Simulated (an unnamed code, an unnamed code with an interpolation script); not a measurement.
## From a coarse GW mesh to bands everywhere: VInO4 (Cmcm)

Wanted: quasiparticle gap and band widths of VInO4 (Cmcm) over the whole zone.

Program: the unnamed code. Level of theory: LDA, Wannier functions and G0W0, plane waves, PAW. Results are calculated unless marked as measured.

## 1. Set-up

The structure is orthorhombic, space group Cmcm (No. 63). The conventional cell has a = 5.765 Å, b = 8.542 Å, c = 6.592 Å, α = 90.00°, β = 90.00°, γ = 90.00°. Nearest to V lie 4 O at 1.67 to 1.79 Å. Nearest to In lie 6 O at 2.16 Å. O has 1 V at 1.67 Å and 1 In at 2.16 Å nearest. O has 1 V at 1.79 Å and 2 In at 2.16 Å nearest. Farther neighbours and most contacts between anions are not listed.

The cell and positions come from the Crystallography Open Database and are kept as given unless a step says otherwise.

## 2. LDA bands

Levels along a band path, at the cheap level, show where the edges lie and whether the meshes to come will hold them.

This step: DFT, LDA, plane waves, PAW; PAW set soft_1.

input.yaml

```yaml
crystal:
  lattice:
    - [2.8825, -4.271, 0.0]
    - [2.8825, 4.271, 0.0]
    - [0.0, 0.0, 6.592]
  atoms:
    - { symbol: V, position: [0.63742, 0.36258, 0.25] }
    - { symbol: V, position: [0.36258, 0.63742, 0.75] }
    - { symbol: In, position: [0.0, 0.0, 0.0] }
    - { symbol: In, position: [0.0, 0.0, 0.5] }
    - { symbol: O, position: [0.7497, 0.2503, 0.0434] }
    - { symbol: O, position: [0.2503, 0.7497, 0.5434] }
    - { symbol: O, position: [0.2503, 0.7497, 0.9566] }
    - { symbol: O, position: [0.7497, 0.2503, 0.4566] }
    - { symbol: O, position: [0.7806, 0.738, 0.25] }
    - { symbol: O, position: [0.2194, 0.262, 0.75] }
    - { symbol: O, position: [0.738, 0.7806, 0.75] }
    - { symbol: O, position: [0.262, 0.2194, 0.25] }
kpoints:
  mp_grid: { grid: [4, 4, 2] }
  band_path:
    path:
      - [[0.0, 0.0, 0.0], [-0.5, 0.5, 0.0], [-0.36387267, 0.63612733, 0.0]]
      - [[0.36387267, 0.36387267, 0.0], [0.0, 0.0, 0.0], [0.0, 0.0, 0.5], [0.36387267, 0.36387267, 0.5]]
      - [[-0.36387267, 0.63612733, 0.5], [-0.5, 0.5, 0.5], [-0.5, 0.5, 0.0]]
      - [[0.0, 0.0, 0.0], [0.0, 0.5, 0.0], [0.0, 0.5, 0.5], [0.0, 0.0, 0.5], [-0.5, 0.5, 0.5]]
    npoints: 10
hamiltonian:
  xc: lda
  pseudopotentials: { kind: paw, paw: { folder: soft_1 }, xc_functional: pbe }
scf:
  occupations: { method: fermi_dirac, width: 0.02 }
  n_extra_bands: 86
output:
  eigenvalues: true
  fatbands: true
  write_density: true
  write_potential: true
  elf: true
  volumetric_format: npy
```

On the command line:

```console
> dft run input.yaml --threads 8 --pin off --max-ram 18432MiB --backend cpu --events-out ev --progress --plain --runs-dir out
```

Numbers of over 12 decimals in the logs are rounded to 6 here.

Output:

```text
scf.n_extra_bands = 86 over 50 filled bands (N_el = 100.0): the run solves 136 bands
Engine: dft, aarch64-unknown-linux-gnu
Pseudopotentials: kind: paw
Pseudopotential: V, paw, valence charge 13, recommended cutoff 420 eV (normal), soft_1/V.paw
Pseudopotential: In, paw, valence charge 13, recommended cutoff 420 eV (normal), soft_1/In.paw
Pseudopotential: O, paw, valence charge 6, recommended cutoff 420 eV (normal), soft_1/O.paw
Functional definition: SPW92
  exchange = slater_x
  correlation = pw_c
Crystal: 12 atoms, lattice volume = 162.310 Å³
Basis set: ecut = 420 eV, 3165 PW (Γ)
Bands: 136, of which v1, the nominal top of the filled ones, is band 50 counted from 1 (49 counted from 0)
Symmetry: 8 space group operations
Space group: Cmcm (ITA 63), of the structure as read, at distance tolerance 5.5e-5 Å
k-points: 14 of 32
Non-local potential: V, projectors of the file, l = 0: 3, l = 1: 2, l = 2: 3, l = 3: 1
Non-local potential: In, projectors of the file, l = 0: 2, l = 1: 2, l = 2: 2, l = 3: 1
Non-local potential: O, projectors of the file, l = 0: 2, l = 1: 2, l = 2: 1
PAW form: soft (Blöchl's): semilocal exchange-correlation on the pseudo side does not see the compensation charge
PAW frozen core: V, regenerated for the run's functional, and the local potential with it (the file was generated under x = pbe(κ = 0.804, μ = 0.219515), c = pbe(β = 0.066725))
PAW frozen core: In, regenerated for the run's functional, and the local potential with it (the file was generated under x = pbe(κ = 0.804, μ = 0.219515), c = pbe(β = 0.066725))
PAW frozen core: O, regenerated for the run's functional, and the local potential with it (the file was generated under x = pbe(κ = 0.804, μ = 0.219515), c = pbe(β = 0.066725))
PAW one-centre angular grid: V, 590 points (default); XC on 64 Gauss nodes
PAW one-centre angular grid: In, 590 points (default); XC on 64 Gauss nodes
PAW one-centre angular grid: O, 110 points (default); XC on 64 Gauss nodes
Initial density: superposition of atomic densities (chi_scale 0.1, normalization cell, long waves kept (reshape's long-wave potential 0.03 eV rms))
Initial wavefunctions: pseudopotential atomic-orbital guess
Functional: x = slater, c = lda
SCF iter   1: F=—  HF=-21084.535744 eV  |F-HF|=—  |Δ(HF+E_count)|=         —  Δρ=7.93e-2  dr2=1.30e1  ethr=3.10e-3  ⟨swp⟩=5.5  Hψ=8328  notcnv=0  defer=550
preconditioner: auto → Resta (q_TF=auto, 2.517 Å⁻¹)  ε∞=1.9  [insulator: Δε(μ)=2.566 eV  Ē_g=28.143 eV  σ=0.020 eV  W_gap=1.00  n_scr=44 (ndim 8)  ℏωp=26.7 eV  f_vac=0.036  D(μ)=0.00/eV (n_scr^D=0)  ε∞_Penn≈1.9]
SCF iter   2: F=—  HF=-21085.020041 eV  |F-HF|=—  |Δ(HF+E_count)|=   4.84e-1  Δρ=1.01e-1  dr2=1.93e1  ethr=3.10e-3  ⟨swp⟩=2.0  Hψ=2953  notcnv=0  defer=1115
SCF iter   3: F=—  HF=-21082.106742 eV  |F-HF|=—  |Δ(HF+E_count)|=    2.91e0  Δρ=2.88e-2  dr2=1.15e0  ethr=3.10e-3  ⟨swp⟩=3.1  Hψ=2253  notcnv=0  defer=1122
SCF iter   4: F=—  HF=-21081.847633 eV  |F-HF|=—  |Δ(HF+E_count)|=   2.59e-1  Δρ=9.51e-3  dr2=1.23e-1  ethr=1.15e-3  ⟨swp⟩=2.0  Hψ=1928  notcnv=0  defer=1132
SCF iter   5: F=—  HF=-21081.831576 eV  |F-HF|=—  |Δ(HF+E_count)|=   1.61e-2  Δρ=4.91e-3  dr2=3.21e-2  ethr=1.23e-4  ⟨swp⟩=2.0  Hψ=1389  notcnv=0  defer=1132
SCF iter   6: F=—  HF=-21081.826801 eV  |F-HF|=—  |Δ(HF+E_count)|=   4.78e-3  Δρ=1.32e-3  dr2=3.29e-3  ethr=3.21e-5  ⟨swp⟩=2.0  Hψ=1333  notcnv=0  defer=1132
SCF iter   7: F=—  HF=-21081.826909 eV  |F-HF|=—  |Δ(HF+E_count)|=   1.08e-4  Δρ=3.17e-4  dr2=1.32e-4  ethr=3.29e-6  ⟨swp⟩=1.7  Hψ=1411  notcnv=0  defer=1132
SCF iter   8: F=—  HF=-21081.826976 eV  |F-HF|=—  |Δ(HF+E_count)|=   6.77e-5  Δρ=6.22e-5  dr2=5.71e-6  ethr=1.32e-7  ⟨swp⟩=2.2  Hψ=1100  notcnv=0  defer=1132
SCF iter   9: F=—  HF=-21081.826982 eV  |F-HF|=—  |Δ(HF+E_count)|=   6.21e-6  Δρ=9.84e-6  dr2=1.84e-7  ethr=5.71e-9  ⟨swp⟩=1.9  Hψ=1334  notcnv=0  defer=1132
SCF iter  10: F=-21081.826982 eV  HF=-21081.826983 eV  |F-HF|=1.14e-8  |Δ(HF+E_count)|=   1.09e-7  Δρ=3.24e-6  dr2=1.81e-8  ethr=1.00e-10  ⟨swp⟩=10.9  Hψ=12586  notcnv=0
SCF 1 converged in 10 iterations: F = -21081.826982 eV  dr2 = 1.81e-8
[...]
NSCF: frozen V_eff on 114 k-points
SCF converged after 10 iterations
Free energy (F): -21081.826982 eV
Harris-Foulkes:  -21081.826983 eV  (|F-HF|=1.14e-8)
Internal energy: -21081.826982 eV  (E = F + TS)
E sigma→0 (E₀):  -21081.826982 eV
Fermi energy:    6.544418 eV
--- Per-component energies (eV) ---
  E_band       = -798.049291
  E_kinetic    = 2360.031609
  E_local      = -8739.568075  (includes V_loc(G=0)·N_el)
  E_nonlocal   = 1266.065220
  E_hartree    = 3420.283018
  E_xc         = -1064.043041
  E_vxc        = -1181.486842  (∫ρ·V_xc dr)
  E_paw        = -11504.918593  (= ΣΔE_a)
  E_vpaw       = -1343.665437  (= ΣTr[D̂ρ^β])
  E_aug_tail   = 0.007832  (compensation charges beyond the density's cutoff)
  E_ewald      = -6821.721694
  E_core_change = 2.036741  (= ΣΔE_core)
  E_smearing   = -0.000000  (= −TS)
  E_closure    = -0.000000  (closes the sum)
  Σ components = -21081.826982   (vs F -21081.826982, Δ=0.00e0)
--- Band table (eV; the first three rows and the last of 14) ---
  k-point 0: bands = [... 46 lower, 4.0527, 4.5449, 4.7789, 4.9981, 8.3536, 8.5692, 8.7742, 8.9075, ... 82 higher]
  k-point 1: bands = [... 46 lower, 4.2380, 4.2380, 4.8521, 4.8521, 8.5365, 8.5365, 8.9481, 8.9481, ... 82 higher]
  k-point 2: bands = [... 46 lower, 4.4639, 4.5576, 4.6519, 4.7513, 8.2993, 8.6527, 8.6545, 8.8293, ... 82 higher]
  k-point 13: bands = [... 46 lower, 4.5542, 4.5542, 4.7616, 4.7616, 8.5680, 8.5680, 8.6263, 8.6263, ... 82 higher]
```

Elapsed: 21 s, on 8 threads of Arm Neoverse V2, shared host; peak memory 1.9 GiB; 2.8 min of CPU time.

Reading the cycles: dr2 is the Hartree energy of the density residual (eV), the measure of convergence; HF is the Harris–Foulkes estimate of the energy, which meets the free energy F at convergence.

This step gave:

* filled bands: 50
* gap: 3.021 eV
* valence top at: Y
* conduction bottom at: Y
* least direct gap: 3.021 eV

The gap is direct, at (-0.500, 0.500, 0.000).

ELF in the bc plane of the conventional cell at fractional x = 0.000, with atoms of V and In and O within 0.2 Å of it. It is the smooth field of the valence electrons, not physical close to the nuclei.

Ten even steps from '_' (0.00) to '@' (0.83), each cell a mean:
```
__..::::##@@@@@@##--________::**@@##++%%##::..__
..::....==##%%##==..________..--**%%##@@**::::..
......__..::--::__________::++++==**%%##==......
..________________________==%%%%##==----..______
________________________..==%%%%%%==....________
....________..____________--####++==++++::____..
::::..__::==**++::________..----++##%%%%++....::
__..::::**@@@@@@**::________..==%%##**%%##::::..
____..--%%@@@@@@%%==________::##@@%%**@@**::..__
____::==@@##++%%%%==________..**@@@@@@@@==::..__
..::..==%%%%##%%==::__________::**%%%%**::..::..
......::**%%##++==++--__________..----..____....
________::----++%%%%**..________________________
________....::**%%%%##::________________________
....__..==**====**%%++..__________....______....
::::..--##@@%%**----::________..--++++--......::
__..::==%%##**%%**::__________==%%@@@@##--..::..
____..==@@%%##@@%%==..______::##@@@@@@@@++::..__
```
Columns run along b (8.5 Å), rows up along c (6.6 Å), edges of the conventional cell, whose origin can differ from the input's. Atoms in or near the plane, at fractional coordinates: V at (0.36, 0.25), V at (0.64, 0.75), In at (0.00, 0.00), In at (0.00, 0.50), O at (0.25, 0.04), O at (0.75, 0.54), O at (0.75, 0.96), O at (0.25, 0.46).

Valence density in the bc plane of the conventional cell at fractional x = 0.000, with atoms of V and In and O within 0.2 Å of it. It is the smooth field of the valence electrons, not physical close to the nuclei.

Ten even steps from '0' (0 e/Å³) to '9' (15 e/Å³), each cell a mean:
```
530001100000000014520014
210000000000000012310001
000000000000001211000000
000000000000004741000000
000000000000016961000000
000000000000002430000000
000000000000000011100000
310000000000000013420012
630002210000000013420025
530014520000000001100014
210002310000000000000001
000000111100000000000000
000000026620000000000000
000000039830000000000000
000000014410000000000000
000001110000000000000000
310013420000000000000012
630013420000000002210025
```
Columns run along b (8.5 Å), rows up along c (6.6 Å), edges of the conventional cell, whose origin can differ from the input's. Atoms in or near the plane, at fractional coordinates: V at (0.36, 0.25), V at (0.64, 0.75), In at (0.00, 0.00), In at (0.00, 0.50), O at (0.25, 0.04), O at (0.75, 0.54), O at (0.75, 0.96), O at (0.25, 0.46).

## 3. Wannier functions (O:2p V:3d) on 8×8×4

Localised functions give a small Hamiltonian that interpolates between mesh points at no cost.

This step: maximally localised Wannier functions, LDA, plane waves, PAW; PAW set soft_1.

input.yaml, the sections that differ from step 2:

```yaml
kpoints:
  mp_grid: { grid: [4, 4, 2] }
scf:
  occupations: { method: fixed }
  n_extra_bands: 86
output:
  wannier:
    kmesh: [8, 8, 4]
    projections: [{ species: O, l: p, shell: 2 }, { species: V, l: d, shell: 3 }]
    minimise: true
    write_hr: true
    seedname: w
    conv_tol: 1.0e-06
    max_iter: 20000
    stability_check: false
    disentanglement:
      window: [0.51, 13.36]
      frozen_window: [0.51, 10.06]
      conv_tol: 1.0e-08
# crystal, hamiltonian: as in step 2
```

Output:

```text
[...]
Crystal: 12 atoms, lattice volume = 162.310 Å³
Basis set: ecut = 420 eV, 3165 PW (Γ)
Bands: 136, of which v1, the nominal top of the filled ones, is band 50 counted from 1 (49 counted from 0)
Symmetry: 8 space group operations
[...]
k-points: 14 of 32
[...]
SCF iter   1: F=—  HF=-21084.536419 eV  |F-HF|=—  |Δ(HF+E_count)|=         —  Δρ=7.93e-2  dr2=1.30e1  ethr=3.10e-3  ⟨swp⟩=4.0  Hψ=6233  notcnv=0  defer=1125
[...]
SCF iter  10: F=-21081.826982 eV  HF=-21081.826983 eV  |F-HF|=8.41e-9  |Δ(HF+E_count)|=   1.03e-7  Δρ=2.93e-6  dr2=1.46e-8  ethr=1.00e-10  ⟨swp⟩=12.3  Hψ=13836  notcnv=0
SCF 1 converged in 10 iterations: F = -21081.826982 eV  dr2 = 1.46e-8
[...]
NSCF: frozen V_eff on 67 k-points
the Wannier pass solved 67 of the 256 points of its mesh, and has the states at the others by symmetry: states obtained by the crystal's operations at points that were solved too leave a residual of 8.24e-13 eV (read by the count's bands and the next), within 1.11e-5 eV
SCF converged after 10 iterations
Free energy (F): -21081.826982 eV
[...]
Internal energy: -21081.826982 eV  (E = F + TS)
E sigma→0 (E₀):  -21081.826982 eV
Fermi energy:    5.035178 eV
[...]
--- Band table (eV; the first three rows and the last of 14) ---
  k-point 0: bands = [... 46 lower, 4.0527, 4.5449, 4.7789, 4.9981, 8.3536, 8.5692, 8.7742, 8.9075, ... 82 higher]
  k-point 1: bands = [... 46 lower, 4.2380, 4.2380, 4.8521, 4.8521, 8.5365, 8.5365, 8.9481, 8.9481, ... 82 higher]
  k-point 2: bands = [... 46 lower, 4.4639, 4.5576, 4.6519, 4.7513, 8.2993, 8.6527, 8.6545, 8.8293, ... 82 higher]
  k-point 13: bands = [... 46 lower, 4.5542, 4.5542, 4.7616, 4.7616, 8.5680, 8.5680, 8.6263, 8.6263, ... 82 higher]
Wannier search: line search 1 of at most 20000: gauge-dependent spread (as the search counts it) 7.8030357 Å², largest recent change 1.0e0 Å² against conv_tol 1.0e-6 Å², 0 stops escaped
[...]
WARN: <dir> 836 periodic images of 836 elements of H(R) lie 4.88e-4 to 1.95e-3 Å beyond their element's nearest image, near the 9.77e-4 Å window within which an element is shared among its images; whether they share it moves the interpolated H(k) by 2.1e-3 eV (Frobenius norm, root mean square over the Brillouin zone); at the model's own mesh points H(k) does not change
```

It took 50 s on 8 threads; peak memory 2.6 GiB.

This step gave:

```
gauge-invariant spread     : 42.26 Å²
diagonal spread            : 0.008231 Å²
off-diagonal spread        : 6.329 Å²
total spread               : 48.59 Å²
least projectability       : 0.06690
localisation steps         : 1016
disentanglement steps      : 47
r.m.s. interpolation error : 2.88e-4 eV
r.m.s. error near the gap  : 1.43e-4 eV
```

Near the gap the model misses directly solved bands by 0.1 meV r.m.s. and by 5 meV at most in the window tested. This tests the starting bands, not the corrections carried with them.

Wannier functions, by row:

```csv
function,x (Å),y (Å),z (Å),spread (Å²),nearest atom,distance (Å)
1,2.883,-2.148,0.246,0.84,O5,0.043
2,2.882,-2.153,0.288,0.811,O5,0.02
3,2.883,-2.662,0.253,2.4,O5,0.53
4,2.882,2.148,3.542,0.84,O6,0.043
5,2.883,2.153,3.584,0.811,O6,0.02
6,2.883,2.662,3.549,2.4,O6,0.53
7,2.883,2.148,6.346,0.84,O7,0.043
8,2.882,2.153,6.304,0.811,O7,0.02
9,2.882,2.662,6.339,2.4,O7,0.53
10,2.882,-2.148,3.05,0.84,O8,0.043
11,2.883,-2.153,3.008,0.811,O8,0.02
12,2.882,-2.662,3.043,2.4,O8,0.53
13,4.718,-0.139,1.648,2.245,O9,0.343
14,4.674,-0.171,1.648,2.369,O9,0.297
15,4.4,-0.148,1.648,0.808,O9,0.041
16,1.047,0.139,4.944,2.245,O10,0.343
17,1.091,0.171,4.944,2.369,O10,0.297
18,1.365,0.148,4.944,0.808,O10,0.041
19,4.718,0.139,4.944,2.245,O11,0.343
20,4.674,0.171,4.944,2.369,O11,0.297
21,4.4,0.148,4.944,0.808,O11,0.041
22,1.047,-0.139,1.648,2.245,O12,0.343
23,1.091,-0.171,1.648,2.369,O12,0.297
24,1.365,-0.148,1.648,0.808,O12,0.041
25,2.882,-1.32,1.648,1.349,V1,0.147
26,2.882,-1.158,1.648,0.811,V1,0.016
27,2.882,-1.048,1.648,1.271,V1,0.126
28,2.882,-1.103,1.648,0.803,V1,0.071
29,2.883,-1.214,1.648,1.113,V1,0.04
30,2.883,1.32,4.944,1.349,V2,0.147
31,2.882,1.158,4.944,0.811,V2,0.016
32,2.883,1.048,4.944,1.271,V2,0.126
33,2.883,1.103,4.944,0.803,V2,0.071
34,2.882,1.214,4.944,1.113,V2,0.04
```

Frozen up to 5.02 eV; above it the model need not follow the bands. Electronic bands along the path, in eV, zero at the valence-band top:

```csv
point,band 47,band 48,band 49,band 50,band 51,band 52,band 53,band 54
Γ,-0.98,-0.49,-0.26,-0.04,3.32,3.53,3.74,3.87
halfway,-0.44,-0.29,-0.24,-0.19,3.16,3.59,3.67,3.99
Y,-0.58,-0.15,-0.12,0.00,3.02,3.35,3.63,3.98
halfway,-0.58,-0.22,-0.14,-0.08,3.02,3.32,3.63,3.93
C0,-0.57,-0.39,-0.28,-0.18,3.04,3.29,3.65,3.84
jump to Σ0,-0.57,-0.39,-0.28,-0.18,3.04,3.29,3.65,3.84
halfway,-0.57,-0.51,-0.44,-0.42,3.23,3.52,3.56,3.73
Γ,-0.98,-0.49,-0.26,-0.04,3.32,3.53,3.74,3.87
halfway,-0.87,-0.68,-0.25,-0.08,3.37,3.58,3.88,3.95
Z,-0.80,-0.80,-0.18,-0.18,3.50,3.50,3.91,3.91
halfway,-0.60,-0.60,-0.49,-0.49,3.41,3.41,3.74,3.74
A0,-0.57,-0.57,-0.42,-0.42,3.32,3.32,3.67,3.67
jump to E0,-0.57,-0.57,-0.42,-0.42,3.32,3.32,3.67,3.67
halfway,-0.46,-0.46,-0.35,-0.35,3.45,3.45,3.62,3.62
T,-0.48,-0.48,-0.27,-0.27,3.53,3.53,3.59,3.59
halfway,-0.56,-0.24,-0.21,-0.12,3.23,3.41,3.63,3.83
Y,-0.58,-0.15,-0.12,0.00,3.02,3.35,3.63,3.98
jump to Γ,-0.98,-0.49,-0.26,-0.04,3.32,3.53,3.74,3.87
halfway,-0.57,-0.48,-0.38,-0.28,3.26,3.62,3.62,3.79
S,-0.78,-0.63,-0.38,-0.22,3.16,3.38,3.67,3.73
halfway,-0.68,-0.65,-0.46,-0.28,3.25,3.37,3.69,3.74
R,-0.63,-0.63,-0.44,-0.44,3.34,3.34,3.73,3.73
halfway,-0.60,-0.60,-0.38,-0.38,3.51,3.51,3.72,3.72
Z,-0.80,-0.80,-0.18,-0.18,3.50,3.50,3.91,3.91
halfway,-0.60,-0.60,-0.29,-0.29,3.54,3.54,3.75,3.75
T,-0.48,-0.48,-0.27,-0.27,3.53,3.53,3.59,3.59
```

The same for Kohn-Sham, solved directly:

```csv
point,band 47,band 48,band 49,band 50,band 51,band 52,band 53,band 54
Γ,-0.98,-0.49,-0.26,-0.04,3.32,3.53,3.74,3.87
Y,-0.58,-0.15,-0.12,0.00,3.02,3.35,3.63,3.98
C0,-0.57,-0.39,-0.28,-0.18,3.04,3.29,3.65,3.84
Σ0,-0.57,-0.39,-0.28,-0.18,3.04,3.29,3.65,3.84
Γ,-0.98,-0.49,-0.26,-0.04,3.32,3.53,3.74,3.87
Z,-0.80,-0.80,-0.18,-0.18,3.50,3.50,3.91,3.91
A0,-0.57,-0.57,-0.42,-0.42,3.32,3.32,3.67,3.67
E0,-0.57,-0.57,-0.42,-0.42,3.32,3.32,3.67,3.67
T,-0.48,-0.48,-0.27,-0.27,3.53,3.53,3.59,3.59
Y,-0.58,-0.15,-0.12,0.00,3.02,3.35,3.63,3.98
Γ,-0.98,-0.49,-0.26,-0.04,3.32,3.53,3.74,3.87
S,-0.78,-0.63,-0.38,-0.22,3.16,3.38,3.67,3.73
R,-0.63,-0.63,-0.44,-0.44,3.34,3.34,3.73,3.73
Z,-0.80,-0.80,-0.18,-0.18,3.50,3.50,3.91,3.91
```

[end of part 1 of 2]

[Paths, hosts, dates, memory and timing lines, banners, echoed tables and standing remarks are left out of the program output.]

[Logs are printed without paths, hosts, clocks, repeated set-up lines and the standing remarks that a program may print on its own settings, such as how far it seeks lower states.]

[Runs of the session that timed out or met a known fault of the program may be left out.]

[Hosts, paths, dates, database ids (printed as entryN), source tags and the programs' standing remarks are cut or masked in the printed files.]
